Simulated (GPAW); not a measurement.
## PbI2 (P-3m1): G0W0 with GPAW, start to end

Wanted: ground state, empty states, screening and self-energy for PbI2 (P-3m1).

Calculated with GPAW 26.7.0; PBE and many-body steps on it, plane waves.

Most raw output is cut from this account.

### Step 1. Set-up

It takes space group P-3m1 (No. 164, trigonal). Conventional cell: a = 4.555 Å, b = 4.555 Å, c = 6.977 Å, α = 90.00°, β = 90.00°, γ = 120.00°. Nearest to Pb lie 6 I at 3.21 Å. Nearest to I lie 3 Pb at 3.21 Å. Farther neighbours and most contacts between anions are not listed.

The cell and positions come from the Crystallography Open Database and are kept as given unless a step says otherwise. Spin-orbit coupling is left out unless a step names it.

### Step 2. Ground state

This step: GPAW 26.7.0; DFT, PBE, plane waves, PAW.

The ground-state density comes first.

run.py

```python
import json
import numpy as np
from gpaw.mpi import world
from ase import Atoms
from gpaw import GPAW, PW, FermiDirac

atoms = Atoms(['Pb', 'I', 'I'],
    cell=[[4.5550000000, 0.0000000000, 0.0000000000],
      [-2.2775000000, 3.9447457142, 0.0000000000],
      [0.0000000000, 0.0000000000, 6.9770000000]],
    scaled_positions=[[0.0000000000, 0.0000000000, 0.0000000000],
      [0.3333333333, 0.6666666667, 0.2650000000],
      [0.6666666667, 0.3333333333, 0.7350000000]],
    pbc=(True, True, True))
calc = GPAW(mode=PW(450),
    xc='PBE',
    kpts={'size': (6, 6, 4), 'gamma': True},
    occupations=FermiDirac(0.001),
    nbands=-7,
    convergence={'density': 1e-6, 'bands': -3},
    maxiter=100,
    txt='gs.txt')
atoms.calc = calc
res = {'energy': atoms.get_potential_energy()}
kpts = calc.get_ibz_k_points()
res['kpts'] = kpts
res['eigenvalues'] = [calc.get_eigenvalues(kpt=k) for k in range(len(kpts))]
res['n_electrons'] = calc.get_number_of_electrons()
calc.write('gs.gpw')

if world.rank == 0:
    with open('result.json', 'w') as f:
        json.dump(res, f, default=lambda x: x.tolist())
```

On the command line:

```sh
$ mpirun -n 4 gpaw python run.py
```

Wall time 7.6 s (4 MPI ranks of Arm Neoverse V2, shared host); peak memory 0.71 GiB; 30 s of CPU time.

Numbers from this step:

```yaml
total_energy: -8.722 eV
gap: 2.196 eV
k_of_the_valence_top: 0, 0, 0.5
k_of_the_conduction_bottom: 0, 0, 0.5
least_direct_gap: 2.196 eV
```

The gap is direct, at (0.000, 0.000, 0.500).

### Step 3. Empty states on the mesh, 3×3×2 mesh, 159 bands

The sums over transitions need many empty states on a uniform mesh; this step solves for them.

run.py

```python
import json
import numpy as np
from gpaw.mpi import world
from gpaw import GPAW

calc = GPAW('gs.gpw').fixed_density(kpts={'size': (3, 3, 2), 'gamma': True},
    nbands=185,
    convergence={'bands': 159},
    txt='nscf.txt')
calc.write('full.gpw', mode='all')
res = {}
kpts = calc.get_ibz_k_points()
res['kpts'] = kpts
res['eigenvalues'] = [calc.get_eigenvalues(kpt=k) for k in range(len(kpts))]
res['n_electrons'] = calc.get_number_of_electrons()

if world.rank == 0:
    with open('result.json', 'w') as f:
        json.dump(res, f, default=lambda x: x.tolist())
```

On the command line:

```sh
$ mpirun -n 4 gpaw python run.py
```

The job ended after 29 s (4 MPI ranks; peak memory 0.76 GiB).

Numbers from this step:

* gap: 2.196 eV
* k of the valence top: 0, 0, 0.5
* k of the conduction bottom: 0, 0, 0.5
* least direct gap: 2.196 eV
* k points computed: 6
* lowest point of the top converged band, above the valence top: 58.2542 eV

On this mesh the gap is 2.196 eV.

### Step 4. Screening and self-energy, 3×3×2 mesh, 149 bands, screening to 65 eV

G0W0 replaces the xc potential by the self-energy, built once from these orbitals. Only a window of levels is corrected, while the sums run over the empty bands that the input names.

This step: G0W0 on PBE, plane waves, PAW.

run.py

```python
import json
import numpy as np
from gpaw.mpi import world
from gpaw.response.g0w0 import G0W0

gw = G0W0('full.gpw',
    filename='gw',
    kpts=[0, 1],
    bands=(12, 16),
    ecut=65,
    nbands=149,
    integrate_gamma='WS',
    ppa=True)
gw.calculate()
res = {mode: {k: v for k, v in r.items() if k != 'sigma_eskwn'}
       for mode, r in gw.all_results.items()}

if world.rank == 0:
    with open('result.json', 'w') as f:
        json.dump(res, f, default=lambda x: x.tolist())
```

On the command line:

```sh
$ mpirun -n 4 gpaw python run.py
```

It took 19 s on 4 MPI ranks; peak memory 1.2 GiB; 75 s of CPU time.

Numbers from this step:

```yaml
g0w0_gap_on_the_points_computed: 2.933 eV
least_direct_g0w0_gap_on_the_computed_points: 2.933 eV
z_at_the_valence_top: 0.7968
z_at_the_conduction_bottom: 0.8155
starting_gap_on_the_mesh: 2.196 eV
k_of_the_valence_top: 0, 0, 0.5
k_of_the_conduction_bottom: 0, 0, 0.5
```

The gap on the mesh goes from 2.20 eV to 2.93 eV, a correction of +0.74 eV.

Limits: finite bands, cutoff and mesh; no spin-orbit coupling; coarse k mesh. v1 is the top filled band, c1 the lowest empty one. Levels before and after the correction, in eV, zero at the valence-band top of each column:

|  | conduction bottom | valence top |
| --- | --- | --- |
| Kohn-Sham | 2.20 | 0.00 |
| G0W0 | 2.93 | 0.00 |

|  | level | energy (eV) |
| --- | --- | --- |
| Kohn-Sham | (0 0 0.5) v2 | -0.779 |
| Kohn-Sham | (0 0 0.5) v1 | 0.000 |
| Kohn-Sham | (0 0 0.5) c1 | 2.196 |
| Kohn-Sham | (0 0 0.5) c2 | 3.143 |
| G0W0 | (0 0 0.5) v2 | -1.010 |
| G0W0 | (0 0 0.5) v1 | 0.000 |
| G0W0 | (0 0 0.5) c1 | 2.933 |
| G0W0 | (0 0 0.5) c2 | 3.990 |

### Step 5. Where the time went

Times are wall times on 4 MPI ranks of Arm Neoverse V2, shared host, good to a factor of about two.

| step | time | share | memory (GiB) |
| --- | --- | --- | --- |
| ground state | 7.6 s | 14 % | 0.71 |
| empty states on the mesh | 29 s | 52 % | 0.76 |
| screening and self-energy | 19 s | 34 % | 1.2 |

### Step 6. Summary of results

| Quantity | Value |
| --- | --- |
| PBE gap | 2.20 eV, direct |
| G0W0 gap on the mesh | 2.93 eV |
| GW settings | 3×3×2 mesh, 149 bands, screening to 65 eV, Godby-Needs plasmon pole |
| known limits | not at the basis limit; no spin-orbit coupling; coarse k mesh |

What this shows: G0W0 moves the gap on the mesh from 2.20 eV to 2.93 eV (+0.74 eV), with Z of 0.80 and 0.82 at the edges. Only 2 of the mesh's irreducible points were corrected, so a valley elsewhere could overtake. The dearest step here is «empty states on the mesh». Bands and cutoff are finite, so the gap is not at the basis limit. The miss can reach some tenths of an eV and take either sign; the mesh is an error of its own. These stock PAW sets were not made for GW; the filled d or f shell of I lies in the frozen core, which bears on start and correction. In the G0W0 run levels were corrected at 2 k points alone, so a gap called «on the mesh» is the least over those, and an edge elsewhere would be missed. The 3×3×2 mesh is coarse for this cell, which bears on the long-range parts of exchange and screening. Where an edge is built on 6p states of lead, bismuth or thallium, scalar-relativistic gaps usually stand too wide, by a few tenths to over one eV. The many-body steps are scalar-relativistic: spin-orbit coupling is not in them.

[Paths, hosts, dates, memory and timing lines, banners, echoed tables and standing remarks are left out of the program output.]

[Logs are printed without paths, hosts, clocks, repeated set-up lines and the standing remarks that a program may print on its own settings, such as how far it seeks lower states.]

[Runs of the session that timed out or met a known fault of the program may be left out.]

[Hosts, paths, dates, database ids (printed as entryN), source tags and the programs' standing remarks are cut or masked in the printed files.]
